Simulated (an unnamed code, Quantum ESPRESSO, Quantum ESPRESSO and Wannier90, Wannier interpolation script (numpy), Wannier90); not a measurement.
# ZrH: intrinsic spin Hall effect

Wanted: a Wannier model of ZrH with spin–orbit coupling and its spin Hall conductivity.

Main program and level: Quantum ESPRESSO and Wannier90; PBE, plane waves, spinors with spin–orbit coupling; Wannier interpolation.

This is a report of a sequence of runs, with most program output left out.

## (1) The structure

The structure is tetragonal, space group I-4m2 (No. 119). Conventional cell: a = 3.288 Å, b = 3.288 Å, c = 5.009 Å, α = 90.00°, β = 90.00°, γ = 90.00°. Nearest to Zr lie 4 H at 2.07 Å. Nearest to H lie 4 Zr at 2.07 Å. Farther neighbours are not listed.

As a file:

```cif
data_structure
_symmetry_space_group_name_H-M 'P 1'
_symmetry_Int_Tables_number 1
_cell_length_a 3.4171
_cell_length_b 3.4171
_cell_length_c 3.4171
_cell_angle_alpha 122.489
_cell_angle_beta 122.489
_cell_angle_gamma 85.741
_cell_volume 27.07
loop_
_atom_site_label
_atom_site_type_symbol
_atom_site_fract_x
_atom_site_fract_y
_atom_site_fract_z
_atom_site_occupancy
Zr1 Zr 0.00000 0.00000 0.00000 1
H2 H 0.75000 0.25000 0.50000 1
```

The cell is taken from the Materials Project. The cell comes from a database of computed structures and need not be a phase that has been made.

## (2) The state with spin–orbit coupling

A spin Hall current needs spin–orbit coupling here, so the states are spinors from the start. The run fixes the density and the energy scale for the windows of the Wannier step.

scf.in

```
&control
  calculation = 'scf', prefix = 'w', outdir = './tmp', pseudo_dir = './pseudo'
/
&system
  ibrav = 0, nat = 2, ntyp = 2
  ecutwfc = 61
  occupations = 'smearing', smearing = 'fd', degauss = 0.003675
  nbnd = 31
  noncolin = .true., lspinorb = .true.
/
&electrons
  conv_thr = 1e-09, mixing_beta = 0.4, mixing_mode = 'plain', electron_maxstep = 100
/
CELL_PARAMETERS angstrom
 -1.64390800 1.64390800 2.50439900
 1.64390800 -1.64390800 2.50439900
 1.64390800 1.64390800 -2.50439900
ATOMIC_SPECIES
 Zr 1.0 Zr.upf
 H 1.0 H.upf
ATOMIC_POSITIONS crystal
 Zr 0.00000000 0.00000000 0.00000000
 H 0.75000000 0.25000000 0.50000000
K_POINTS automatic
 9 9 9 0 0 0
```

The run is started by

```console
OMP_NUM_THREADS=1 mpirun -n 2 pw.x -nk 2 -in scf.in > scf.out
```

Elapsed: 58 s, on 2 MPI ranks of Arm Neoverse V2, shared host; 1.9 min of CPU time.

This step gave:

- Fermi energy: 12.17 eV

The run, held to time reversal, converged; its Fermi energy lies at 12.17 eV on this program's zero.

## (3) Reference path

A path that lies mostly off the mesh serves as the test of the interpolation.

bands.in

```
&control
  calculation = 'bands', prefix = 'w', outdir = './tmp', pseudo_dir = './pseudo', verbosity = 'low'
/
&system
  ibrav = 0, nat = 2, ntyp = 2
  ecutwfc = 61
  occupations = 'smearing', smearing = 'fd', degauss = 0.003675
  nbnd = 31
  noncolin = .true., lspinorb = .true.
/
&electrons
  conv_thr = 1e-09, mixing_beta = 0.4, mixing_mode = 'plain', electron_maxstep = 100, diago_full_acc = .true.
/
CELL_PARAMETERS angstrom
 -1.64390800 1.64390800 2.50439900
 1.64390800 -1.64390800 2.50439900
 1.64390800 1.64390800 -2.50439900
ATOMIC_SPECIES
 Zr 1.0 Zr.upf
 H 1.0 H.upf
ATOMIC_POSITIONS crystal
 Zr 0.00000000 0.00000000 0.00000000
 H 0.75000000 0.25000000 0.50000000
K_POINTS crystal_b
6
 0.00000000 0.00000000 0.00000000 10
 -0.00000000 0.00000000 0.50000000 10
 0.25000000 0.25000000 0.25000000 10
 0.00000000 0.50000000 -0.00000000 10
 0.00000000 0.00000000 0.00000000 10
 0.50000000 0.50000000 -0.50000000 10
```

The run is started by

```console
OMP_NUM_THREADS=1 mpirun -n 2 pw.x -nk 2 -in bands.in > bands.out
```

Elapsed: 31 s, on 2 MPI ranks.

## (4) Non-self-consistent run

This interface needs every point of a uniform mesh, without symmetry, and many empty states for the outer window.

nscf.in

```
&control
  calculation = 'nscf', prefix = 'w', outdir = './tmp', pseudo_dir = './pseudo', verbosity = 'low'
/
&system
  ibrav = 0, nat = 2, ntyp = 2
  ecutwfc = 61
  occupations = 'smearing', smearing = 'fd', degauss = 0.003675
  nbnd = 50
  noncolin = .true., lspinorb = .true.
  nosym = .true., noinv = .true.
/
&electrons
  conv_thr = 1e-09, mixing_beta = 0.4, mixing_mode = 'plain', electron_maxstep = 100, diago_full_acc = .true.
/
CELL_PARAMETERS angstrom
 -1.64390800 1.64390800 2.50439900
 1.64390800 -1.64390800 2.50439900
 1.64390800 1.64390800 -2.50439900
ATOMIC_SPECIES
 Zr 1.0 Zr.upf
 H 1.0 H.upf
ATOMIC_POSITIONS crystal
 Zr 0.00000000 0.00000000 0.00000000
 H 0.75000000 0.25000000 0.50000000
K_POINTS crystal
216
 0.0000000000 0.0000000000 0.0000000000 0.00462963
 0.0000000000 0.0000000000 0.1666666667 0.00462963
 0.0000000000 0.0000000000 0.3333333333 0.00462963
 ... (the rest of the uniform mesh)
```

The run is started by

```console
OMP_NUM_THREADS=1 mpirun -n 2 pw.x -nk 2 -in nscf.in > nscf.out
```

The job ended after 3.6 min (2 MPI ranks).

## (5) The interface to Wannier90

Overlaps between neighbouring points give spreads and the position operator; the spin matrices serve the spin current.

pw2wan.in

```
&inputpp
  outdir = './tmp', prefix = 'w', seedname = 'w'
  write_mmn = .true., write_amn = .true., write_spn = .true., spn_formatted = .true.
/
```

The run is started by

```console
OMP_NUM_THREADS=1 mpirun -n 2 pw2wannier90.x -in pw2wan.in > pw2wannier90.out
```

The job ended after 57 s (2 MPI ranks; 1.9 min of CPU time).

## (6) Subspace and localisation

Wannier90 first disentangles the subspace, then fixes the gauge.

w.win

```
num_wann = 20
num_bands = 42
exclude_bands = 1-8
dis_win_max = 43.36
dis_froz_max = 15.17
dis_num_iter = 200
dis_conv_tol = 1e-7
dis_mix_ratio = 0.8
num_iter = 200
conv_tol = 1e-6
conv_window = 4
num_print_cycles = 50
guiding_centres = true
spinors = true
spn_formatted = true
write_u_matrices = true
begin projections
f=0.000000,0.000000,0.000000:s;p;d
f=0.750000,0.250000,0.500000:s
end projections
begin unit_cell_cart
ang
 -1.64390800 1.64390800 2.50439900
 1.64390800 -1.64390800 2.50439900
 1.64390800 1.64390800 -2.50439900
end unit_cell_cart
begin atoms_frac
Zr 0.00000000 0.00000000 0.00000000
H 0.75000000 0.25000000 0.50000000
end atoms_frac
mp_grid = 6 6 6
begin kpoints
 0.0000000000 0.0000000000 0.0000000000
 0.0000000000 0.0000000000 0.1666666667
 0.0000000000 0.0000000000 0.3333333333
 ... (the rest of the uniform mesh)
end kpoints
```

The run is started by

```console
OMP_NUM_THREADS=1 mpirun -n 2 wannier90.x w > wannier90.out
```

This step gave:

```
gauge-invariant spread : 22.22 Å²
diagonal spread        : 0.009532 Å²
off-diagonal spread    : 4.664 Å²
total spread           : 26.89 Å²
```

## (7) Check of the interpolation

Before any sum the model is held against the path.

w.win

```
(the same file with)
geninterp = true
```

The run is started by

```console
OMP_NUM_THREADS=1 postw90.x w > geninterp.out
```

Wannier model against the run's bands. The electronic bands at the labelled points (eV, zero at the Fermi level; # counts the bands kept):

```
  point     #1     #2     #3     #4     #5     #6    #7    #8
      Γ  -7.84  -7.84   0.17   0.17   0.79   0.79  0.84  0.84
halfway  -6.33  -6.33  -1.73  -1.73   1.01   1.01  1.69  1.71
      X  -5.48  -5.48  -2.62  -2.62   0.71   0.71  4.19  4.19
halfway  -5.40  -5.34  -2.24  -2.24   0.19   0.20  2.92  2.92
      P  -5.28  -5.20  -1.68  -1.68  -0.26  -0.23  1.66  1.66
halfway  -5.60  -5.53  -0.98  -0.96  -0.34  -0.31  1.36  1.38
      N  -6.01  -6.01  -0.44  -0.44   0.23   0.23  0.95  0.95
halfway  -6.75  -6.75  -1.01  -1.01   0.59   0.59  1.25  1.25
      Γ  -7.84  -7.84   0.17   0.17   0.79   0.79  0.84  0.84
halfway  -6.46  -6.46  -1.84  -1.84   0.39   0.39  2.08  2.08
      M  -5.35  -5.35  -2.69  -2.69   0.00   0.00  4.43  4.43
```

The same for DFT:

```
point     #1     #2     #3     #4     #5     #6    #7    #8
    Γ  -7.84  -7.84   0.17   0.17   0.79   0.79  0.84  0.84
    X  -5.48  -5.48  -2.62  -2.62   0.71   0.71  4.19  4.19
    P  -5.29  -5.21  -1.70  -1.70  -0.26  -0.23  1.70  1.71
    N  -6.01  -6.01  -0.44  -0.44   0.23   0.23  0.95  0.95
    Γ  -7.84  -7.84   0.17   0.17   0.79   0.79  0.84  0.84
    M  -5.35  -5.35  -2.69  -2.69   0.00   0.00  4.43  4.43
```

Numbers from this step:

| Property | Result |
| --- | --- |
| miss along the path near the Fermi energy, r.m.s. | 0.0055 eV |
| miss along the path near the Fermi energy, largest | 0.0273 eV |

## (8) Interpolation on dense meshes

The spin Berry curvature peaks sharply where spin–orbit coupling splits states near the Fermi energy, so the sum is repeated on finer meshes, and a temperature smooths the occupation step.

A script takes Wannier90's subspace and gauge as they are, with no iterations of its own, and reads the exact spin matrices. Pairs of states closer than 0.02 eV are damped in the spin and orbital sums (the key broadening serves the optics alone). Meshes are rounded to multiples of the Wannier mesh, and the results are averaged over the point group, which imposes its zeros and equalities. 

berry.in

```
seed = w
model = wannier90
reduce_mesh = true
fermi_energy = 12.16952
temperature = 300
threads = 2
electrons = 5
meshes = 30 30 30  66 66 66  96 96 96
outer_window = 4.13 43.36
frozen_window = 4.13 15.17
broadening = 0.1
plane = -0.0 -0.5 -0.5  0 1 0  0 0 1
plane_points = 61
node_window = 0.2
node_mesh = 14
```

The run is started by

```console
python berry.py berry.in
```

Elapsed: 62 s, on 2 threads; peak memory 0.34 GiB; 1.9 min of CPU time.

The model follows the run's bands within 1.5 eV of the Fermi energy to 5.5 meV r.m.s. and 27 meV at worst, inside the 50 and 400 meV that were set as limits.

On the meshes from coarse to fine the spin Hall component z:xy at 300 K reads -60, -62 and -60 (hbar/e) S/cm. The last step changes it by about 2 %, so at the Fermi energy the sum has settled for this model.

T = 300 K, mesh [96, 96, 96]. Table of spin Hall conductivity by shift of the Fermi energy, zero at the neutral filling; values in (hbar/e) S/cm:

```
shift of the Fermi energy (eV)   z:xy   x:yz   y:zx
                         -1.50   74.2   92.8   42.9
                         -1.40   82.5    102     48
                         -1.35   85.5    103   52.7
                         -1.25   88.4    104   61.3
                         -1.20   87.9    105   62.3
                         -1.10   85.6    111   48.7
                         -1.00     87    123   34.8
                         -0.95   97.1    130   31.6
                         -0.85    148    116   28.8
                         -0.75     43   83.9     48
                         -0.70    0.2   65.7   51.8
                         -0.60  -59.5    2.8   33.8
                         -0.55  -87.2  -36.4   17.7
                         -0.45   -131  -95.5  -26.4
                         -0.35   -142   -112  -70.9
                         -0.30   -138   -117  -86.2
                         -0.20   -115   -121   -103
                         -0.10  -81.7   -119   -110
                         -0.05  -68.4   -119   -112
                          0.00  -60.4   -120   -116
                          0.05  -58.6   -124   -121
                          0.10  -60.4   -130   -129
                          0.20  -68.7   -156   -160
                          0.30  -94.6   -234   -250
                          0.35   -127   -245   -265
                          0.45   -251   -279   -298
                          0.55   -414   -383   -394
                          0.60   -469   -405   -421
                          0.70   -524   -404   -440
                          0.75   -557   -408   -452
                          0.85   -622   -442   -505
                          0.95   -562   -547   -622
                          1.00   -523   -576   -659
                          1.10   -452   -410   -487
                          1.20   -388   -221   -296
                          1.25   -375   -174   -252
                          1.35   -320   -113   -184
                          1.40   -238  -90.8   -157
                          1.50  -77.6  -78.5   -136
```

Sign(Ω) log10(1 + |Ω|/Å²), Ω along y of the filled states over k along [0.0, 1.0, 0.0] and k along [0.0, 0.0, 1.0].

Ten even steps from '_' (-0.64) to '@' (0.64), each cell a mean:
```
++--::____..==****++++++++++++========--------::--##@@%%##**
**++==::........::--==++++++==========------====--::--++##**
******==--::::::::::--==============--------==**++==--::::++
++**##**++----::::::----============--------++****++++==----
==######**++==--::::::----====++++======--==********++++==--
==**######****==--::::::----==++++++++++++********++++======
--**##########**++--::::::--====++++********##****++==------
**##******######****==::__..::--==++++++****####%%##**++++++
******++******####****==::____..--====++++++****##%%####****
====++++++++**********++++++++==============++++********====
----========++++****++--====++++++****========++++++****++==
++==----======++++++++----========++**==----====++++++++****
++++--------====++++++++++++++========----------========++++
----::::..::----======++++**%%@@@@##++----::::--------------
==--==--::..::::----======++**##%%@@##++----::::::------::--
******++==----::--------====++++**######**==--::::::::::--**
++++++====--------============++****######**++----::::::--++
**++====--------==**++++++====++++****######**++==--::::::++
****++====----==********++++++++++++****######****==--::--==
==####**++==--++********++++++++++++++**##########**++------
--::==**##**++++******++++++++++======++****%%%%%%%%##++==--
--::..__::**##********++++++++============----++%%@@@@##**==
```
Columns: k along [0.0, 1.0, 0.0] from -0.5 to 0.5; rows upwards: k along [0.0, 0.0, 1.0] from -0.5 to 0.5.

Touching points found near the Fermi energy:

```
     k1       k2       k3  lower band of the model  E - EF (eV)  Chern number (0: line or unresolved)
      0        0        0                        3        0.192                                     0
-0.3039  -0.3005   0.3022                        5        0.048                                     0
 0.2917   0.2917  -0.2901                        5        0.105                                     0
-0.3333  -0.3333   0.3333                        5       -0.068                                     0
-0.4995  -0.4995   0.4995                        5        0.016                                     0
```

Lorentzian half width 0.1 eV; sound only where both levels lie in the frozen window. Table of interband conductivity by photon energy:

```
photon energy (eV)  Re xx = Re yy (S/cm)  Re zz (S/cm)
             0.000                   289           259
             0.200                   306           286
             0.400                   401           460
             0.600                   681           826
             0.800                  1082          1289
             1.000                  1755          1741
             1.200                  2753          2336
             1.400                  3763          3040
             1.600                  4837          3875
             1.800                  5746          4158
             2.000                  6356          3905
             2.200                  7037          3950
             2.400                  7350          4053
             2.600                  6630          3673
             2.800                  5571          2960
             3.000                  4819          2761
             3.200                  4628          3224
             3.400                  4900          4372
             3.600                  4720          4158
             3.800                  4511          4239
             4.000                  4677          4538
             4.200                  5180          4927
             4.400                  5740          4519
             4.600                  6089          4061
             4.800                  4631          4196
             5.000                  3352          4555
             5.200                  2756          3911
             5.400                  2598          3742
             5.600                  2744          3903
             5.800                  3208          4424
             6.000                  3115          4329
```

## (9) Spin Hall conductivity by postw90

postw90 gives one component by its own formula, as a check of size and sign.

w.win

```
(the same file with)
berry = true
berry_task = shc
shc_method = qiao
berry_kmesh = 24 24 24
shc_alpha = 1
shc_beta = 2
shc_gamma = 3
kubo_adpt_smr = false
kubo_smr_fixed_en_width = 0.1
fermi_energy_min = 11.1695
fermi_energy_max = 13.1695
fermi_energy_step = 0.1
```

The run is started by

```console
OMP_NUM_THREADS=1 mpirun -n 2 postw90.x w > shc.out
```

T = 0 K, mesh [24, 24, 24]. The spin Hall conductivity, z:xy by shift of the Fermi energy, zero at the Fermi energy typed for the model:

```
shift of the Fermi energy (eV)  spin Hall conductivity, z:xy ((hbar/e) S/cm)
                        -1.000                                          57.2
                        -0.900                                            91
                        -0.800                                          65.9
                        -0.700                                          24.8
                        -0.600                                          -3.1
                        -0.500                                         -13.9
                        -0.400                                           -12
                        -0.300                                         -23.3
                        -0.200                                           -28
                        -0.100                                         -32.2
                         0.000                                         -41.9
                         0.100                                         -55.5
                         0.200                                         -79.7
                         0.300                                          -108
                         0.400                                          -204
                         0.500                                          -299
                         0.600                                          -402
                         0.700                                          -409
                         0.800                                          -458
                         0.900                                          -455
                         1.000                                          -316
```

The scan is centred on the Fermi energy typed for the model. At zero temperature and on this coarse mesh it is a rough check: at zero shift it gives -41.9, and the dense sum at 300 K gave -60.4 for this component. The two also damp close pairs of states differently (0.1 and 0.02 eV), which matters where spin–orbit splittings are that small.

## (10) By hand

The volume an atom is 13.54 Å³, and its cube root, d = 2.38 Å, serves as a length scale. One conductance quantum over that length gives (e²/h)/d = 3.874×10⁻⁵ S / 2.38×10⁻⁸ cm = 1628 S/cm. The computed -60 (ħ/e) × S/cm is -0.04 of that. For a sample with a resistivity of 50 μΩ cm (σ = 2×10⁴ S/cm, a value assumed for the example) the spin Hall angle, θ = (2e/ħ) σ_s/σ, would be 2 × -60/20000 = -0.6 %; authors who leave out the factor 2 quote half of that.

## (11) Summary of results

| Quantity | Value |
| --- | --- |
| spin Hall conductivity z:xy (spin:current,field) at 300 K | -60 (hbar/e) S/cm |
| orbital Hall conductivity z:xy at 300 K, atom-centred L of all projected shells | 3116 (hbar/e) S/cm |
| Wannier functions | 20, miss along the path 5.5 meV r.m.s. near the Fermi energy |

What this shows: The spin Hall conductivity z:xy is -60 (hbar/e) S/cm, a small value. Within ±1.0 eV this spin Hall component is largest in size, about -622, with the Fermi energy shifted by 0.85 eV, and it changes sign in that range; away from zero shift the mesh wasn't checked. The curvature on the map reaches about 19 Å². Only the intrinsic part is computed; wherever there are carriers, scattering adds side-jump and skew parts of either sign. The cell comes from a database of computed structures and need not be a phase that has been made.

[Logs and program files are shortened in this print: banners, set-up blocks, solver, clock and traceback lines can be left out without a mark of their own.]

[Logs are printed without paths, hosts, clocks, repeated set-up lines and the standing remarks that a program may print on its own settings, such as how far it seeks lower states.]

[Hosts, paths, dates, database ids (printed as entryN), source tags and the programs' standing remarks are cut or masked in the printed files.]

[Where a cell is said to come from a database of computed structures, the database is the Materials Project.]

[Lattice constants of own cells that a recipe calls measured were typed without a cited source.]

[This study's Quantum ESPRESSO runs used version 7.5.]
